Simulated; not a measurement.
# The substitutional impurity Mg_Ga in GaN (P6_3mc) at charge −1

One charge state (−1) of a substitutional impurity in GaN (P6_3mc), run in a cell of 72 host atoms with 1 Ga taken out and 1 Mg put in.

Main program and level: unnamed code; plane-wave PAW DFT, r2SCAN; relaxation and single points of a defect supercell at fixed charge in a uniform background.

## Step 1: Starting point

The cell holds 72 atoms: 35 Ga, 36 N and 1 Mg. Its edges and angles: a = 9.550 Å, b = 9.550 Å, c = 10.368 Å, α = 90.0°, β = 90.0°, γ = 120.0°. It derives from GaN (space group P6_3mc). Nearest the centre at fractional (0.444, 0.556, 0.500): Mg34 at 0.00 Å, N11 at 1.95 Å, N43 at 1.95 Å, N35 at 1.95 Å, N40 at 1.95 Å, Ga9 at 3.18 Å, Ga13 at 3.18 Å, Ga41 at 3.18 Å. The cell carries charge −1.

As a file:

```xyz
72
Lattice="9.5498 0.0000 0.0000 -4.7749 8.2704 0.0000 0.0000 0.0000 10.3677" Properties=species:S:1:pos:R:3 pbc="T T T"
Ga    1.5916    0.9189    2.5873
Ga    0.0000    1.8379    5.1792
N     1.5916    0.9189    4.5405
N     0.0000    1.8379    1.9486
Ga    1.5916    0.9189    7.7711
Ga    0.0000    1.8379   10.3630
N     1.5916    0.9189    9.7243
N     0.0000    1.8379    7.1324
Ga    0.0000    3.6757    2.5873
Ga   -1.5916    4.5947    5.1792
N     0.0000    3.6757    4.5405
N    -1.5916    4.5947    1.9486
Ga    0.0000    3.6757    7.7711
Ga   -1.5916    4.5947   10.3630
N     0.0000    3.6757    9.7243
N    -1.5916    4.5947    7.1324
Ga   -1.5916    6.4325    2.5873
Ga   -3.1833    7.3515    5.1792
N    -1.5916    6.4325    4.5405
N    -3.1833    7.3515    1.9486
Ga   -1.5916    6.4325    7.7711
Ga   -3.1833    7.3515   10.3630
N    -1.5916    6.4325    9.7243
N    -3.1833    7.3515    7.1324
Ga    4.7749    0.9189    2.5873
Ga    3.1833    1.8379    5.1792
N     4.7749    0.9189    4.5405
N     3.1833    1.8379    1.9486
Ga    4.7749    0.9189    7.7711
Ga    3.1833    1.8379   10.3630
N     4.7749    0.9189    9.7243
N     3.1833    1.8379    7.1324
Ga    3.1833    3.6757    2.5873
Mg    1.5916    4.5947    5.1792
N     3.1833    3.6757    4.5405
N     1.5916    4.5947    1.9486
Ga    3.1833    3.6757    7.7711
Ga    1.5916    4.5947   10.3630
N     3.1833    3.6757    9.7243
N     1.5916    4.5947    7.1324
Ga    1.5916    6.4325    2.5873
Ga    0.0000    7.3515    5.1792
N     1.5916    6.4325    4.5405
N     0.0000    7.3515    1.9486
Ga    1.5916    6.4325    7.7711
Ga    0.0000    7.3515   10.3630
N     1.5916    6.4325    9.7243
N     0.0000    7.3515    7.1324
Ga    7.9582    0.9189    2.5873
Ga    6.3665    1.8379    5.1792
N     7.9582    0.9189    4.5405
N     6.3665    1.8379    1.9486
Ga    7.9582    0.9189    7.7711
Ga    6.3665    1.8379   10.3630
N     7.9582    0.9189    9.7243
N     6.3665    1.8379    7.1324
Ga    6.3665    3.6757    2.5873
Ga    4.7749    4.5947    5.1792
N     6.3665    3.6757    4.5405
N     4.7749    4.5947    1.9486
Ga    6.3665    3.6757    7.7711
Ga    4.7749    4.5947   10.3630
N     6.3665    3.6757    9.7243
N     4.7749    4.5947    7.1324
Ga    4.7749    6.4325    2.5873
Ga    3.1833    7.3515    5.1792
N     4.7749    6.4325    4.5405
N     3.1833    7.3515    1.9486
Ga    4.7749    6.4325    7.7711
Ga    3.1833    7.3515   10.3630
N     4.7749    6.4325    9.7243
N     3.1833    7.3515    7.1324
```

The host's dielectric constants go in as inputs: (5.83, 5.83, 6.02) for the electrons alone, (10.10, 10.10, 11.19) with the ions, computed on the host (DFPT, PBEsol, on the r2SCAN cell), and a cell off the functional's own equilibrium shifts the ionic part.

The cell's shortest repeat is 9.5 Å.

## Step 2: Relaxation, r2SCAN

Each atom starts 0.05 Å or so off its site in a random direction: a symmetric start keeps its symmetry, and would miss off-centre moves and Jahn–Teller distortions. Forces are taken at one point at (¼, ¼, ¼). The cell holds 1 electron more than the neutral one, with a uniform background that keeps it neutral on the whole.

Input file qm1.relax/input.yaml:

```yaml
crystal:
  lattice:
    - [9.54981763, 0.0, 0.0]
    - [-4.77490882, 8.27038467, 0.0]
    - [0.0, 0.0, 10.36766323]
  atoms:
    - { symbol: Ga, position: [0.22222222, 0.11111111, 0.24955312] }
    - { symbol: Ga, position: [0.11111111, 0.22222222, 0.49955312] }
    - { symbol: "N", position: [0.22222222, 0.11111111, 0.43794688] }
    - { symbol: "N", position: [0.11111111, 0.22222222, 0.18794688] }
    - { symbol: Ga, position: [0.22222222, 0.11111111, 0.74955312] }
    - { symbol: Ga, position: [0.11111111, 0.22222222, 0.99955312] }
    - { symbol: "N", position: [0.22222222, 0.11111111, 0.93794688] }
    - { symbol: "N", position: [0.11111111, 0.22222222, 0.68794688] }
    - { symbol: Ga, position: [0.22222222, 0.44444444, 0.24955312] }
    - { symbol: Ga, position: [0.11111111, 0.55555556, 0.49955312] }
    - { symbol: "N", position: [0.22222222, 0.44444444, 0.43794688] }
    - { symbol: "N", position: [0.11111111, 0.55555556, 0.18794688] }
    - { symbol: Ga, position: [0.22222222, 0.44444444, 0.74955312] }
    - { symbol: Ga, position: [0.11111111, 0.55555556, 0.99955312] }
    - { symbol: "N", position: [0.22222222, 0.44444444, 0.93794688] }
    - { symbol: "N", position: [0.11111111, 0.55555556, 0.68794688] }
    - { symbol: Ga, position: [0.22222222, 0.77777778, 0.24955312] }
    - { symbol: Ga, position: [0.11111111, 0.88888889, 0.49955312] }
    - { symbol: "N", position: [0.22222222, 0.77777778, 0.43794688] }
    - { symbol: "N", position: [0.11111111, 0.88888889, 0.18794688] }
    - { symbol: Ga, position: [0.22222222, 0.77777778, 0.74955312] }
    - { symbol: Ga, position: [0.11111111, 0.88888889, 0.99955312] }
    - { symbol: "N", position: [0.22222222, 0.77777778, 0.93794688] }
    - { symbol: "N", position: [0.11111111, 0.88888889, 0.68794688] }
    - { symbol: Ga, position: [0.55555556, 0.11111111, 0.24955312] }
    - { symbol: Ga, position: [0.44444444, 0.22222222, 0.49955312] }
    - { symbol: "N", position: [0.55555556, 0.11111111, 0.43794688] }
    - { symbol: "N", position: [0.44444444, 0.22222222, 0.18794688] }
    - { symbol: Ga, position: [0.55555556, 0.11111111, 0.74955312] }
    - { symbol: Ga, position: [0.44444444, 0.22222222, 0.99955312] }
    - { symbol: "N", position: [0.55555556, 0.11111111, 0.93794688] }
    - { symbol: "N", position: [0.44444444, 0.22222222, 0.68794688] }
    - { symbol: Ga, position: [0.55555556, 0.44444444, 0.24955312] }
    - { symbol: Mg, position: [0.44444444, 0.55555556, 0.49955312] }
    - { symbol: "N", position: [0.55555556, 0.44444444, 0.43794688] }
    - { symbol: "N", position: [0.44444444, 0.55555556, 0.18794688] }
    - { symbol: Ga, position: [0.55555556, 0.44444444, 0.74955312] }
    - { symbol: Ga, position: [0.44444444, 0.55555556, 0.99955312] }
    - { symbol: "N", position: [0.55555556, 0.44444444, 0.93794688] }
    - { symbol: "N", position: [0.44444444, 0.55555556, 0.68794688] }
    - { symbol: Ga, position: [0.55555556, 0.77777778, 0.24955312] }
    - { symbol: Ga, position: [0.44444444, 0.88888889, 0.49955312] }
    - { symbol: "N", position: [0.55555556, 0.77777778, 0.43794688] }
    - { symbol: "N", position: [0.44444444, 0.88888889, 0.18794688] }
    - { symbol: Ga, position: [0.55555556, 0.77777778, 0.74955312] }
    - { symbol: Ga, position: [0.44444444, 0.88888889, 0.99955312] }
    - { symbol: "N", position: [0.55555556, 0.77777778, 0.93794688] }
    - { symbol: "N", position: [0.44444444, 0.88888889, 0.68794688] }
    - { symbol: Ga, position: [0.88888889, 0.11111111, 0.24955312] }
    - { symbol: Ga, position: [0.77777778, 0.22222222, 0.49955312] }
    - { symbol: "N", position: [0.88888889, 0.11111111, 0.43794688] }
    - { symbol: "N", position: [0.77777778, 0.22222222, 0.18794688] }
    - { symbol: Ga, position: [0.88888889, 0.11111111, 0.74955312] }
    - { symbol: Ga, position: [0.77777778, 0.22222222, 0.99955312] }
    - { symbol: "N", position: [0.88888889, 0.11111111, 0.93794688] }
    - { symbol: "N", position: [0.77777778, 0.22222222, 0.68794688] }
    - { symbol: Ga, position: [0.88888889, 0.44444444, 0.24955312] }
    - { symbol: Ga, position: [0.77777778, 0.55555556, 0.49955312] }
    - { symbol: "N", position: [0.88888889, 0.44444444, 0.43794688] }
    - { symbol: "N", position: [0.77777778, 0.55555556, 0.18794688] }
    - { symbol: Ga, position: [0.88888889, 0.44444444, 0.74955312] }
    - { symbol: Ga, position: [0.77777778, 0.55555556, 0.99955312] }
    - { symbol: "N", position: [0.88888889, 0.44444444, 0.93794688] }
    - { symbol: "N", position: [0.77777778, 0.55555556, 0.68794688] }
    - { symbol: Ga, position: [0.88888889, 0.77777778, 0.24955312] }
    - { symbol: Ga, position: [0.77777778, 0.88888889, 0.49955312] }
    - { symbol: "N", position: [0.88888889, 0.77777778, 0.43794688] }
    - { symbol: "N", position: [0.77777778, 0.88888889, 0.18794688] }
    - { symbol: Ga, position: [0.88888889, 0.77777778, 0.74955312] }
    - { symbol: Ga, position: [0.77777778, 0.88888889, 0.99955312] }
    - { symbol: "N", position: [0.88888889, 0.77777778, 0.93794688] }
    - { symbol: "N", position: [0.77777778, 0.88888889, 0.68794688] }
  host:
    repeats: [3, 3, 2]
    atoms:
      - { symbol: Ga, position: [0.66666667, 0.33333333, 0.49910624] }
      - { symbol: Ga, position: [0.33333333, 0.66666667, 0.99910624] }
      - { symbol: "N", position: [0.66666667, 0.33333333, 0.87589376] }
      - { symbol: "N", position: [0.33333333, 0.66666667, 0.37589376] }
total_charge: -1
basis:
  ecutwfc: 500
  xc_grid: 2
hamiltonian:
  xc: r2scan
  pseudopotentials: { kind: paw, paw: { folder: soft_1 } }
kpoints:
  mp_grid: { grid: [1, 1, 1], shift: [0.25, 0.25, 0.25] }
scf:
  occupations: { method: fixed }
  max_iter: 60
output:
  forces: true
  charged_corrections:
    epsilon: [5.83, 5.83, 6.02]
    static_epsilon: [10.1, 10.1, 11.19]
    defect_position: [0.444444, 0.555556, 0.499553]
relax:
  f_tol: 0.02
  max_steps: 80
  random_displacement: { amplitude: 0.05, seed: 2150 }
checkpoint:
  write: "../qm1.relax.run"
  compress: false
  write_wavefunctions: true
  write_every: 100000
```

Launch:

```console
> dft run input.yaml --threads 8 --pin off --max-ram 15073MiB --backend cpu --events-out ev --progress --plain --runs-dir out
```

Numbers of over 12 decimals in the logs are rounded to 6 here.

The log of the run:

```text
[... repeated set-up lines and file paths are left out, and long positions are rounded to six places ...]
Engine: dft, aarch64-unknown-linux-gnu
Pseudopotentials: kind: paw
Pseudopotential: Ga, paw, valence charge 13, recommended cutoff 500 eV (meta_gga), soft_1/Ga.paw
Pseudopotential: N, paw, valence charge 5, recommended cutoff 500 eV (meta_gga), soft_1/N.paw
Pseudopotential: Mg, paw, valence charge 10, recommended cutoff 500 eV (meta_gga), soft_1/Mg.paw
Functional definition: r2SCAN
  parameter k0 = 0.174
  parameter k1 = 0.065
  parameter a1 = 4.9479
  exchange = r2scan_x(k0 = k0, k1 = k1, a1 = a1)
  correlation = r2scan_c
Crystal: 72 atoms, lattice volume = 818.845 Å³
Basis set: ecut = 500 eV, 20899 PW (Γ), exchange–correlation on 144×144×160 points (8 copies of the dense FFT grid, shifted against one another)
Bands: 395, of which v1, the nominal top of the filled ones, is band 323 counted from 1 (322 counted from 0)
Symmetry: 1 space group operations
k-points: 1
Non-local potential: Ga, projectors of the file, l = 0: 2, l = 1: 2, l = 2: 3, l = 3: 1
Non-local potential: N, projectors of the file, l = 0: 2, l = 1: 2, l = 2: 1
Non-local potential: Mg, projectors of the file, l = 0: 3, l = 1: 2, l = 2: 1
PAW form: soft (Blöchl's): semilocal exchange-correlation on the pseudo side does not see the compensation charge
PAW frozen core: Ga, regenerated for the run's functional (the file was generated under x = pbe(κ = 0.804, μ = 0.219515), c = pbe(β = 0.066725))
PAW frozen core: N, regenerated for the run's functional (the file was generated under x = pbe(κ = 0.804, μ = 0.219515), c = pbe(β = 0.066725))
PAW frozen core: Mg, regenerated for the run's functional (the file was generated under x = pbe(κ = 0.804, μ = 0.219515), c = pbe(β = 0.066725))
PAW one-centre angular grid: Ga, 590 points (default); XC on 160 Gauss nodes
PAW one-centre angular grid: N, 302 points (default); XC on 160 Gauss nodes
PAW one-centre angular grid: Mg, 302 points (default); XC on 224 Gauss nodes
Initial density: superposition of atomic densities (chi_scale 0.1, normalization cell, long waves kept (reshape's long-wave potential 0.08 eV rms))
Initial wavefunctions: pseudopotential atomic-orbital guess
Functional: x = r2scan, c = r2scan; τ floored in thin density (d = 2e-4 eV/Å³)
SCF iter   1: F=—  HF=-148491.327477 eV  |F-HF|=—  |Δ(HF+E_count)|=         —  Δρ=1.12e-1  dr2=8.87e1  dr2_τ=1.05e1  ethr=3.10e-3  ⟨swp⟩=4.0  Hψ=1045  notcnv=0  defer=68
preconditioner: auto → Resta (q_TF=auto, 2.623 Å⁻¹)  ε∞=4.4  [insulator: Δε(μ)=4.427 eV  Ē_g=17.724 eV  n_scr=236 (ndim 8)  ℏωp=32.8 eV  f_vac=0.000  ε∞_Penn≈4.4]
SCF iter   2: F=—  HF=-148473.844421 eV  |F-HF|=—  |Δ(HF+E_count)|=    1.75e1  Δρ=5.03e-2  dr2=1.21e1  dr2_τ=1.36e0  ethr=3.10e-3  ⟨swp⟩=3.0  Hψ=760  notcnv=0  defer=69
SCF iter   3: F=—  HF=-148475.461500 eV  |F-HF|=—  |Δ(HF+E_count)|=    1.62e0  Δρ=1.77e-2  dr2=1.98e0  dr2_τ=1.34e-1  ethr=1.87e-3  ⟨swp⟩=2.0  Hψ=334  notcnv=0  defer=67
SCF iter   4: F=—  HF=-148475.426161 eV  |F-HF|=—  |Δ(HF+E_count)|=   3.53e-2  Δρ=3.15e-3  dr2=7.39e-2  dr2_τ=4.64e-3  ethr=3.06e-4  ⟨swp⟩=2.0  Hψ=438  notcnv=0  defer=69
SCF iter   5: F=—  HF=-148475.457313 eV  |F-HF|=—  |Δ(HF+E_count)|=   3.12e-2  Δρ=2.47e-3  dr2=2.59e-2  dr2_τ=7.53e-4  ethr=1.14e-5  ⟨swp⟩=2.0  Hψ=751  notcnv=0  defer=70
SCF iter   6: F=—  HF=-148475.441874 eV  |F-HF|=—  |Δ(HF+E_count)|=   1.54e-2  Δρ=3.50e-4  dr2=1.22e-3  dr2_τ=5.62e-5  ethr=4.01e-6  ⟨swp⟩=2.0  Hψ=650  notcnv=0  defer=70
SCF iter   7: F=—  HF=-148475.442528 eV  |F-HF|=—  |Δ(HF+E_count)|=   6.54e-4  Δρ=1.45e-4  dr2=1.71e-4  dr2_τ=2.37e-5  ethr=1.89e-7  ⟨swp⟩=2.0  Hψ=640  notcnv=0  defer=68
SCF iter   8: F=—  HF=-148475.442539 eV  |F-HF|=—  |Δ(HF+E_count)|=   1.09e-5  Δρ=5.57e-5  dr2=2.49e-5  dr2_τ=2.17e-6  ethr=2.64e-8  ⟨swp⟩=2.0  Hψ=645  notcnv=0  defer=69
SCF iter   9: F=-148475.442542 eV  HF=-148475.442543 eV  |F-HF|=1.18e-6  |Δ(HF+E_count)|=   4.21e-6  Δρ=1.90e-5  dr2=2.88e-6  dr2_τ=3.05e-7  ethr=1.55e-9  ⟨swp⟩=4.0  Hψ=1077  notcnv=0
SCF 1 converged in 9 iterations: F = -148475.442542 eV  dr2 = 2.88e-6
  greatest PAW one-centre occupation: 1.000 electrons in one spin orbital (limit 2), on the Mg atom at site 33 (counted from 0), in its partial waves of l = 0
relax step   1: F+E_penalty+E_count = -148475.44254206 eV  Δ(F+E_penalty+E_count) = +0.000e0 eV  max|allowed force component| = 1.822e0 eV/Å  Δτ_max = 0.0000 Å  (9 SCF iters, dr2 threshold 1.00e-5 eV, accepted)
[... the SCF cycles and remarks between the steps are left out from here to the last step ...]
relax step   2: F+E_penalty+E_count = -148476.75517003 eV  Δ(F+E_penalty+E_count) = -1.313e0 eV  max|allowed force component| = 8.873e-1 eV/Å  Δτ_max = 0.0533 Å  (6 SCF iters, dr2 threshold 1.00e-4 eV, accepted)
relax step   3: F+E_penalty+E_count = -148477.03640074 eV  Δ(F+E_penalty+E_count) = -2.812e-1 eV  max|allowed force component| = 8.877e-1 eV/Å  Δτ_max = 0.1299 Å  (6 SCF iters, dr2 threshold 4.92e-5 eV, accepted)
relax step   4: F+E_penalty+E_count = -148477.17897950 eV  Δ(F+E_penalty+E_count) = -1.426e-1 eV  max|allowed force component| = 9.968e-2 eV/Å  Δτ_max = 0.1483 Å  (5 SCF iters, dr2 threshold 1.00e-4 eV, accepted)
relax step   5: F+E_penalty+E_count = -148477.18092116 eV  Δ(F+E_penalty+E_count) = -1.942e-3 eV  max|allowed force component| = 2.612e-2 eV/Å  Δτ_max = 0.0151 Å  (6 SCF iters, dr2 threshold 6.21e-7 eV, accepted)
relax step   6: F+E_penalty+E_count = -148477.18069421 eV  Δ(F+E_penalty+E_count) = +2.269e-4 eV  max|allowed force component| = 1.736e-2 eV/Å  Δτ_max = 0.0046 Å  (6 SCF iters, rejected (line search))
SCF iter   1: F=—  HF=-148477.179750 eV  |F-HF|=—  |Δ(HF+E_count)|=         —  Δρ=5.37e-4  dr2=7.69e-4  dr2_τ=2.90e-3  ethr=1.17e-6  ⟨swp⟩=4.0  Hψ=889  notcnv=0  defer=70
SCF iter   2: F=—  HF=-148477.180471 eV  |F-HF|=—  |Δ(HF+E_count)|=   7.21e-4  Δρ=2.85e-4  dr2=2.27e-4  dr2_τ=3.92e-6  ethr=1.19e-7  ⟨swp⟩=2.0  Hψ=750  notcnv=0  defer=68
SCF iter   3: F=—  HF=-148477.180497 eV  |F-HF|=—  |Δ(HF+E_count)|=   2.58e-5  Δρ=3.70e-5  dr2=8.81e-6  dr2_τ=1.26e-6  ethr=3.51e-8  ⟨swp⟩=2.0  Hψ=616  notcnv=0  defer=66
SCF iter   4: F=—  HF=-148477.181016 eV  |F-HF|=—  |Δ(HF+E_count)|=   5.19e-4  Δρ=1.82e-5  dr2=2.39e-6  dr2_τ=3.74e-7  ethr=1.36e-9  ⟨swp⟩=2.0  Hψ=646  notcnv=0  defer=66
SCF iter   5: F=—  HF=-148477.181016 eV  |F-HF|=—  |Δ(HF+E_count)|=   5.62e-8  Δρ=5.76e-6  dr2=2.41e-7  dr2_τ=1.87e-8  ethr=3.70e-10  ⟨swp⟩=2.0  Hψ=616  notcnv=0  defer=66
SCF iter   6: F=-148477.181016 eV  HF=-148477.181016 eV  |F-HF|=9.31e-10  |Δ(HF+E_count)|=   7.91e-8  Δρ=1.38e-6  dr2=9.28e-9  dr2_τ=7.02e-10  ethr=1.55e-11  ⟨swp⟩=4.0  Hψ=1064  notcnv=0
SCF 7 converged in 6 iterations: F = -148477.181016 eV  dr2 = 9.28e-9
relax step   7: F+E_penalty+E_count = -148477.18101631 eV  Δ(F+E_penalty+E_count) = -9.515e-5 eV  max|allowed force component| = 7.913e-3 eV/Å  Δτ_max = 0.0023 Å  (6 SCF iters, accepted)
NSCF: frozen V_eff on 1 k-points
the band table was solved once a step of the walk had ended and its energy, with any forces and stress, was formed, with the checks that follow a solve (1510 applications of the Hamiltonian). They found nothing against the state; [...]
iter 1 solved again at ethr=1.44e-12 eV; its pass at ethr=3.10e-3 eV (dr2=9.29e-9 eV) is discarded
SCF iter   1: F=—  HF=-148477.181016 eV  |F-HF|=—  |Δ(HF+E_count)|=         —  Δρ=1.38e-6  dr2=9.28e-9  dr2_τ=7.02e-10  ethr=1.44e-12  ⟨swp⟩=2.0  Hψ=1412  notcnv=0
SCF iter   2: F=-148477.181016 eV  HF=-148477.181016 eV  |F-HF|=3.73e-9  |Δ(HF+E_count)|=   3.14e-9  Δρ=7.57e-7  dr2=2.73e-9  dr2_τ=1.21e-10  ethr=1.44e-12  ⟨swp⟩=3.0  Hψ=1037  notcnv=0
SCF 8 converged in 2 iterations: F = -148477.181016 eV  dr2 = 2.73e-9
NSCF: frozen V_eff on 1 k-points
the band table was solved once a step of the walk had ended and its energy, with any forces and stress, was formed, with the checks that follow a solve (1126 applications of the Hamiltonian). They found nothing against the state; [...]
SCF converged after 2 iterations
Free energy (F): -148477.181016 eV
Harris-Foulkes:  -148477.181016 eV  (|F-HF|=3.73e-9)
Internal energy: -148477.181016 eV  (E = F + TS)
E sigma→0 (E₀):  -148477.181016 eV
Fermi energy:    9.199942 eV
--- Per-component energies (eV) ---
  E_band       = -865.399409
  E_kinetic    = 8635.308499
  E_local      = -51457.373515  (includes V_loc(G=0)·N_el)
  E_nonlocal   = -1625.006320
  E_hartree    = 32124.598807
  E_xc         = -4152.855894
  E_vxc        = -5040.190988  (∫ρ·V_xc dr)
  E_paw        = -75384.315054  (= ΣΔE_a)
  E_vpaw       = -15902.794980  (= ΣTr[D̂ρ^β])
  E_aug_tail   = 0.000844  (compensation charges beyond the density's cutoff)
  E_vtau       = 275.460185  (kinetic-family band-sum trace: ∫τ·v_τ [+ j·A + Jᵃ·Aᵃ] dr)
  E_ewald      = -56593.590557
  E_core_change = -23.947828  (= ΣΔE_core)
  E_smearing   = -0.000000  (= −TS)
  E_closure    = 0.000000  (closes the sum)
  E_deformation_potential = -18.021150  (in the stress; not in F)
  Σ components = -148477.181016   (vs F -148477.181016, Δ=0.00e0)
--- Forces (eV/Å), atoms counted from 1 ---
  atom   1  Ga    -0.00030613     0.00059514     0.00032188
  atom   2  Ga     0.00065261     0.00070752    -0.00063389
  [... 6 atoms left out ...]
  atom   9  Ga    -0.00024450     0.00038778    -0.00106874
  [... 1 atom left out ...]
  atom  11  N      0.00025430     0.00054794     0.00002750
  [... 1 atom left out ...]
  atom  13  Ga    -0.00223562    -0.00049118     0.00092272
  [... 19 atoms left out ...]
  atom  33  Ga     0.00058043    -0.00010389    -0.00297234
  atom  34  Mg     0.00264371    -0.00180480     0.00807603
  atom  35  N     -0.00239546     0.00071070     0.00020843
  [... 4 atoms left out ...]
  atom  40  N     -0.00143039     0.00125743     0.00576944
  atom  41  Ga    -0.00020862     0.00046220    -0.00107288
  [... 1 atom left out ...]
  atom  43  N     -0.00080952    -0.00256046     0.00008160
  [... 1 atom left out ...]
  atom  45  Ga    -0.00061728     0.00243352     0.00092894
  [... 27 atoms left out ...]
  max |Σ_I F_I| component: 1.19e-2 eV/Å
--- Charged-cell corrections in eV (Makov–Payne, q = -1.000 e, ε = [10.100, 10.100, 11.190]) ---
  F (periodic)     = -148477.181016  (uncorrected; the corrections below are reported, never added to it)
  E_corr1          = +0.209877  (monopole, q²α_M/2ε̄L, of the cell on which ε is isotropic)
  F Makov-Payne    = -148476.971139  (F + E_corr1; no measured alignment; for a localised charge, not one spread in a band: unchecked)
  no potential alignment in this run, which stands beside a crystal: run the host's input off dft write-host-input, and read the two finished runs by dft place-levels (neither reads a slab, a wire or a sheet, whose cell leaves a vacuum)
--- Band table (eV) ---
  k-point 0: bands = ["-65.8122", "-30.9331", "-30.9304", "-30.9267", [... 387 left out ...] "18.5125", "18.5877", "18.7994", "18.8672"]
--- Relaxed structure (7 steps of the walk, 6 accepted, 0 SCFs on fresh bases) ---
  F+E_penalty+E_count = -148477.18101631 eV   max|allowed force component| = 7.913e-3 eV/Å
  atoms:
    - { symbol: Ga, position: [0.223312, 0.111708, 0.250421] }
    - { symbol: Ga, position: [0.111871, 0.224791, 0.499187] }
    [... 6 atoms left out ...]
    - { symbol: Ga, position: [0.222195, 0.444369, 0.251453] }
    [... 1 atom left out ...]
    - { symbol: N, position: [0.213463, 0.440667, 0.435624] }
    [... 1 atom left out ...]
    - { symbol: Ga, position: [0.225178, 0.445826, 0.750408] }
    [... 19 atoms left out ...]
    - { symbol: Ga, position: [0.557052, 0.444234, 0.251393] }
    - { symbol: Mg, position: [0.445164, 0.556203, 0.498965] }
    - { symbol: N, position: [0.560795, 0.440534, 0.435682] }
    [... 4 atoms left out ...]
    - { symbol: N, position: [0.445453, 0.555834, 0.695990] }
    - { symbol: Ga, position: [0.556923, 0.779096, 0.251462] }
    [... 1 atom left out ...]
    - { symbol: N, position: [0.560669, 0.787899, 0.435627] }
    [... 1 atom left out ...]
    - { symbol: Ga, position: [0.555479, 0.776131, 0.750404] }
    [... 27 atoms left out ...]
```

Run time: 2.2 min. Hardware: 8 threads of Arm Neoverse V1, shared host; peak memory 2.8 GiB; 16 min of CPU time.

(Continued in part 2 of 2.)

[Logs are printed without paths, hosts, clocks, repeated set-up lines and the standing remarks that a program may print on its own settings, such as how far it seeks lower states.]

[Hosts, paths, dates, database ids (printed as entryN), source tags and the programs' standing remarks are cut or masked in the printed files.]

[A defect's name tells the site on which it was built; relaxed atoms can leave that site.]

[For some hosts the program warned that the k-mesh of the response run may be too coarse for force constants and the static dielectric constant; such warnings are not shown here.]
